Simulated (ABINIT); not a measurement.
**SrNiF6 (R-3m): G0W0 with ABINIT, start to end**

How does a plane-wave GW calculation on SrNiF6 (R-3m) run from the first input to the gap?

Main program and level: ABINIT 10.8.3; LDA and many-body steps on it, plane waves.

Most raw output is cut from this account.

## Step 1: The starting structure

Symmetry: R-3m, No. 166, trigonal system. The conventional cell has a = 7.074 Å, b = 7.074 Å, c = 6.656 Å, α = 90.00°, β = 90.00°, γ = 120.00°. Nearest to Sr lie 12 F at 2.61 to 2.72 Å. Nearest to Ni lie 6 F at 1.80 Å. Nearest to F lie 1 Ni at 1.80 Å and 2 Sr at 2.61 to 2.72 Å. Farther neighbours and most contacts between anions are not listed.

The cell and positions come from the Crystallography Open Database and are kept as given unless a step says otherwise.

## Step 2: Ground state

This step: ABINIT 10.8.3; DFT, LDA, plane waves, norm-conserving pseudopotentials.

The ground-state density comes first.

The input, run.abi:

```
acell 3*1.0 Angstrom
rprim 
  3.536999999979 2.042087902112 2.218666666700
  -3.536999999979 2.042087902112 2.218666666700
  -0.000000000000 -4.084175804224 2.218666666700
ntypat 3
znucl 38 28 9
natom 8
typat 1 2 3 3 3 3 3 3
xred 
  0.500000000000 0.500000000000 0.500000000000
  0.000000000000 0.000000000000 0.000000000000
  0.276000000000 0.916000000000 0.276000000000
  0.276000000000 0.276000000000 0.916000000000
  0.916000000000 0.276000000000 0.276000000000
  0.724000000000 0.084000000000 0.724000000000
  0.084000000000 0.724000000000 0.724000000000
  0.724000000000 0.724000000000 0.084000000000
pp_dirpath "pseudos"
pseudos "Sr.upf, Ni.upf, F.upf"
ecut 45
ngkpt 4 4 4
nshiftk 1
shiftk 0 0 0
kptopt 1
chksymbreak 0
nband 43
occopt 1
tolvrs 1e-10
nstep 60
prtwf 0
optforces 0
optstress 0
indata_prefix "in"
outdata_prefix "out"
tmpdata_prefix "tmp"
```

Run with:

```
$ OMP_NUM_THREADS=1 mpirun -n 4 abinit run.abi > log
```

Wall time 2.8 min (4 MPI ranks of Arm Neoverse N1, shared host); peak memory 0.47 GiB; 11 min of CPU time.

Numbers from this step:

| Item | Value |
| --- | --- |
| total energy | -9512.9803 eV |
| gap | 0.9919 eV |
| k of the valence top | 0.5, 0.5, 0 |
| k of the conduction bottom | 0, 0, 0 |
| least direct gap | 0.9984 eV |

The gap is indirect, with the least direct gap 0.007 eV higher.

## Step 3: Bands along the symmetry lines

The cheap functional maps the bands first; the places of the edges decide which points the dearer methods must see.

Changes to run.abi since step 2:

```diff
@@ -21,14 +21,36 @@
 ecut 45
-ngkpt 4 4 4
-nshiftk 1
-shiftk 0 0 0
-kptopt 1
-chksymbreak 0
-nband 43
-occopt 1
-tolvrs 1e-10
-nstep 60
+iscf -2
+irdden 1
+kptopt 0
+nkpt 22
+kpt 
+  0.00000000 0.00000000 0.00000000
+  0.12500000 0.00000000 0.00000000
+  0.25000000 0.00000000 0.00000000
+  0.37500000 0.00000000 0.00000000
+  0.50000000 -0.00000000 0.00000000
+  0.50000000 -0.12500000 0.12500000
+  0.50000000 -0.25000000 0.25000000
+  0.50000000 -0.37500000 0.37500000
+  0.50000000 -0.50000000 0.50000000
+  0.46585068 -0.53414932 0.46585068
+  0.43170137 -0.56829863 0.43170137
+  0.39755206 -0.60244794 0.39755206
+  0.36340274 -0.63659726 0.36340274
+  0.36340274 0.36340274 0.36340274
+  0.27255206 0.27255206 0.27255206
+  0.18170137 0.18170137 0.18170137
+  0.09085068 0.09085068 0.09085068
+  0.00000000 0.00000000 0.00000000
+  0.12500000 -0.12500000 0.00000000
+  0.25000000 -0.25000000 0.00000000
+  0.37500000 -0.37500000 0.00000000
+  0.50000000 -0.50000000 0.00000000
+istwfk *1
+nband 42
+nbdbuf 2
+tolwfr 1e-08
+nstep 40
 prtwf 0
-optforces 0
-optstress 0
+prtvol 0
 indata_prefix "in"
```

It took 2.1 min on 4 MPI ranks; peak memory 0.45 GiB; 8.2 min of CPU time.

This step gave:

```yaml
gap: 0.9919 eV
k_of_the_valence_top: 0.5, -0.5, 0
k_of_the_conduction_bottom: 0, 0, 0
least_direct_gap: 0.9984 eV
```

The gap is 0.992 eV, as in the run before at this level.

The electronic bands at the labelled points (eV, zero at the top of the highest filled band):

| point | band 32 | band 33 | band 34 | band 35 | band 36 | band 37 | band 38 | band 39 |
| --- | --- | --- | --- | --- | --- | --- | --- | --- |
| Γ | -0.59 | -0.59 | -0.49 | -0.38 | 0.99 | 0.99 | 7.44 | 9.87 |
| halfway | -0.66 | -0.48 | -0.45 | -0.33 | 1.12 | 1.21 | 8.23 | 9.46 |
| L | -0.97 | -0.47 | -0.44 | -0.20 | 1.24 | 1.43 | 9.00 | 9.32 |
| halfway | -1.14 | -0.51 | -0.36 | -0.10 | 1.11 | 1.12 | 9.01 | 9.19 |
| T | -0.80 | -0.66 | -0.21 | -0.21 | 1.02 | 1.02 | 8.95 | 8.95 |
| halfway | -0.77 | -0.66 | -0.22 | -0.22 | 1.09 | 1.09 | 9.00 | 9.00 |
| P0 | -0.71 | -0.64 | -0.26 | -0.26 | 1.26 | 1.26 | 9.12 | 9.12 |
| jump to P2 | -0.71 | -0.64 | -0.26 | -0.26 | 1.26 | 1.26 | 9.12 | 9.12 |
| halfway | -0.49 | -0.45 | -0.39 | -0.39 | 1.36 | 1.36 | 9.04 | 9.56 |
| Γ | -0.59 | -0.59 | -0.49 | -0.38 | 0.99 | 0.99 | 7.44 | 9.87 |
| halfway | -0.71 | -0.61 | -0.44 | -0.23 | 1.03 | 1.30 | 8.52 | 9.42 |
| F | -1.11 | -0.80 | -0.58 | 0.00 | 1.00 | 1.44 | 8.81 | 9.09 |

## Step 4: Empty states on the mesh, 2×2×2 mesh, 209 bands

The sums over transitions need many empty states on a uniform mesh; this step solves for them.

The input, run.abi:

```
acell 3*1.0 Angstrom
rprim 
  3.536999999979 2.042087902112 2.218666666700
  -3.536999999979 2.042087902112 2.218666666700
  -0.000000000000 -4.084175804224 2.218666666700
ntypat 3
znucl 38 28 9
natom 8
typat 1 2 3 3 3 3 3 3
xred 
  0.500000000000 0.500000000000 0.500000000000
  0.000000000000 0.000000000000 0.000000000000
  0.276000000000 0.916000000000 0.276000000000
  0.276000000000 0.276000000000 0.916000000000
  0.916000000000 0.276000000000 0.276000000000
  0.724000000000 0.084000000000 0.724000000000
  0.084000000000 0.724000000000 0.724000000000
  0.724000000000 0.724000000000 0.084000000000
pp_dirpath "pseudos"
pseudos "Sr.upf, Ni.upf, F.upf"
ecut 45
ngkpt 2 2 2
nshiftk 1
shiftk 0 0 0
kptopt 1
chksymbreak 0
iscf -2
irdden 1
istwfk *1
nband 209
nbdbuf 18
tolwfr 1e-09
nstep 60
prtvol 0
indata_prefix "in"
outdata_prefix "out"
tmpdata_prefix "tmp"
```

Run time: 2.1 min. Hardware: 4 MPI ranks; peak memory 0.54 GiB; 8.3 min of CPU time.

This step gave:

```yaml
gap: 0.9919 eV
k_of_the_valence_top: 0.5, 0.5, 0
k_of_the_conduction_bottom: 0, 0, 0
least_direct_gap: 0.9984 eV
k_points_computed: 4
lowest_point_of_the_top_converged_band_above_the_valence_top: 74.8765 eV
```

On this mesh the gap is 0.992 eV.

## Step 5: Screening, 2×2×2 mesh, 191 bands, screening to 176.9 eV

The RPA dielectric matrix is built and inverted for each q.

This step: RPA screening on LDA, plane waves, norm-conserving pseudopotentials.

Changes to run.abi since step 4:

```diff
@@ -26,10 +26,11 @@
 chksymbreak 0
-iscf -2
-irdden 1
 istwfk *1
-nband 209
-nbdbuf 18
-tolwfr 1e-09
-nstep 60
-prtvol 0
+occopt 1
+irdwfk 1
+optdriver 3
+nband 191
+ecuteps 6.5
+inclvkb 2
+awtr 1
+symchi 1
 indata_prefix "in"
```

It took 2.3 min on 4 MPI ranks; peak memory 1.6 GiB.

This step gave:

| Item | Value |
| --- | --- |
| ε∞ with local fields, on this mesh, along the program's q direction | 3.638 |
| the same without local fields | 4.635 |
| plasma frequency | 31.68 eV |
| plane waves in the screening matrix | 515 |

Local fields lower ε∞ by 22 %. On a Γ-centred mesh this coarse the value itself is usually too large, while a short band sum pulls it down.

## Step 6: Self-energy, 2×2×2 mesh, 191 bands, screening to 176.9 eV

The self-energy is evaluated for the states that the input lists, and the levels follow from it, in one-shot runs by the linearised quasiparticle equation.

This step: G0W0 on LDA, plane waves, norm-conserving pseudopotentials.

Changes to run.abi since step 5:

```diff
@@ -29,8 +29,17 @@
 irdwfk 1
-optdriver 3
+optdriver 4
 nband 191
+gwcalctyp 0
+ecutsigx 45
+symsigma 1
+nkptgw 2
+kptgw 
+  0.5000000000 0.5000000000 0.0000000000
+  0.0000000000 0.0000000000 0.0000000000
+bdgw 
+  34 37
+  34 37
 ecuteps 6.5
-inclvkb 2
-awtr 1
-symchi 1
+irdscr 1
+ppmodel 1
 indata_prefix "in"
```

It took 48 s on 4 MPI ranks; peak memory 1.3 GiB; 3.2 min of CPU time.

This step gave:

```
G0W0 gap on the points computed              : 3.489 eV
starting gap on the mesh                     : 0.9919 eV
k of the valence top                         : 0.5, 0.5, 0
k of the conduction bottom                   : 0, 0, 0
Z at the valence top                         : 0.749
Z at the conduction bottom                   : 0.75
least direct G0W0 gap on the computed points : 3.490 eV
```

The gap on the mesh goes from 0.99 eV to 3.49 eV, a correction of +2.50 eV.

Limits: finite bands, cutoff and mesh; no spin polarisation; d states lean on the start; no spin-orbit coupling; coarse k mesh. v1 is the top filled band, c1 the lowest empty one. Levels before and after the correction, in eV, zero at the valence-band top of each column:

|  | conduction bottom | valence top |
| --- | --- | --- |
| Kohn-Sham | 0.99 | 0.00 |
| G0W0 | 3.49 | 0.00 |

|  | level | energy (eV) |
| --- | --- | --- |
| Kohn-Sham | (0.5 0.5 0) v2 | -0.578 |
| Kohn-Sham | (0.5 0.5 0) v1 | 0.000 |
| Kohn-Sham | (0.5 0.5 0) c1 | 0.998 |
| Kohn-Sham | (0.5 0.5 0) c2 | 1.441 |
| Kohn-Sham | Γ v2 | -0.485 |
| Kohn-Sham | Γ v1 | -0.378 |
| Kohn-Sham | Γ c1-c2 | 0.992 |
| G0W0 | (0.5 0.5 0) v2 | -0.383 |
| G0W0 | (0.5 0.5 0) v1 | 0.000 |
| G0W0 | (0.5 0.5 0) c1 | 3.490 |
| G0W0 | (0.5 0.5 0) c2 | 3.968 |
| G0W0 | Γ v2 | -0.316 |
| G0W0 | Γ v1 | -0.752 |
| G0W0 | Γ c1-c2 | 3.489 |

## Step 7: Where the time went

Times are wall times on 4 MPI ranks of Arm Neoverse N1, shared host, good to a factor of about two.

| step | time | share | memory (GiB) |
| --- | --- | --- | --- |
| ground state | 2.8 min | 28 % | 0.47 |
| bands along the symmetry lines | 2.1 min | 21 % | 0.45 |
| empty states on the mesh | 2.1 min | 21 % | 0.54 |
| screening | 2.3 min | 23 % | 1.6 |
| self-energy | 48 s | 8 % | 1.3 |

## Step 8: Summary of results

* LDA gap: 0.99 eV, indirect (only 7 meV under the direct gap)
* G0W0 gap on the mesh: 3.49 eV
* GW settings: 2×2×2 mesh, 191 bands, screening to 176.9 eV, Godby-Needs plasmon pole
* known limits: not at the basis limit; no spin polarisation; d states lean on the start; no spin-orbit coupling; coarse k mesh

In words: G0W0 moves the gap on the mesh from 0.99 eV to 3.49 eV (+2.50 eV), with Z of 0.75 and 0.75 at the edges. Local fields lower the RPA ε∞ on this mesh from 4.64 to 3.64; a Γ-centred mesh this coarse tends to raise both, most where the direct gap is narrow, while a short band sum lowers them. Only 2 of the mesh's irreducible points were corrected, so a valley elsewhere could overtake. Bands and cutoff are finite, so the gap is not at the basis limit. The miss can reach some tenths of an eV and take either sign; the mesh is an error of its own. In the G0W0 run levels were corrected at 2 k points alone, so a gap called «on the mesh» is the least over those, and an edge elsewhere would be missed. The 2×2×2 mesh is coarse for this cell, which bears on the long-range parts of exchange and screening. The runs have no spin polarisation. For a closed low-spin shell that is the natural state; where a d or f shell is open it is a constraint, and the gap is then not the crystal's own. With d states at the gap, one-shot GW leans hard on its start. The many-body steps are scalar-relativistic: spin-orbit coupling is not in them.

[Paths, hosts, dates, memory and timing lines, banners, echoed tables and standing remarks are left out of the program output.]

[Logs are printed without paths, hosts, clocks, repeated set-up lines and the standing remarks that a program may print on its own settings, such as how far it seeks lower states.]

[Runs of the session that timed out or met a known fault of the program may be left out.]

[Hosts, paths, dates, database ids (printed as entryN), source tags and the programs' standing remarks are cut or masked in the printed files.]

[G0W0 gaps are taken among the corrected bands and points alone; a level outside them can change the order at an edge.]

[Where the unnamed code stands beside ABINIT at settings called matched, ABINIT's density can come from a denser mesh and the files from another edition; pairs whose starting gaps differed by over 0.03 eV were left out, so agreement reads better than it is.]
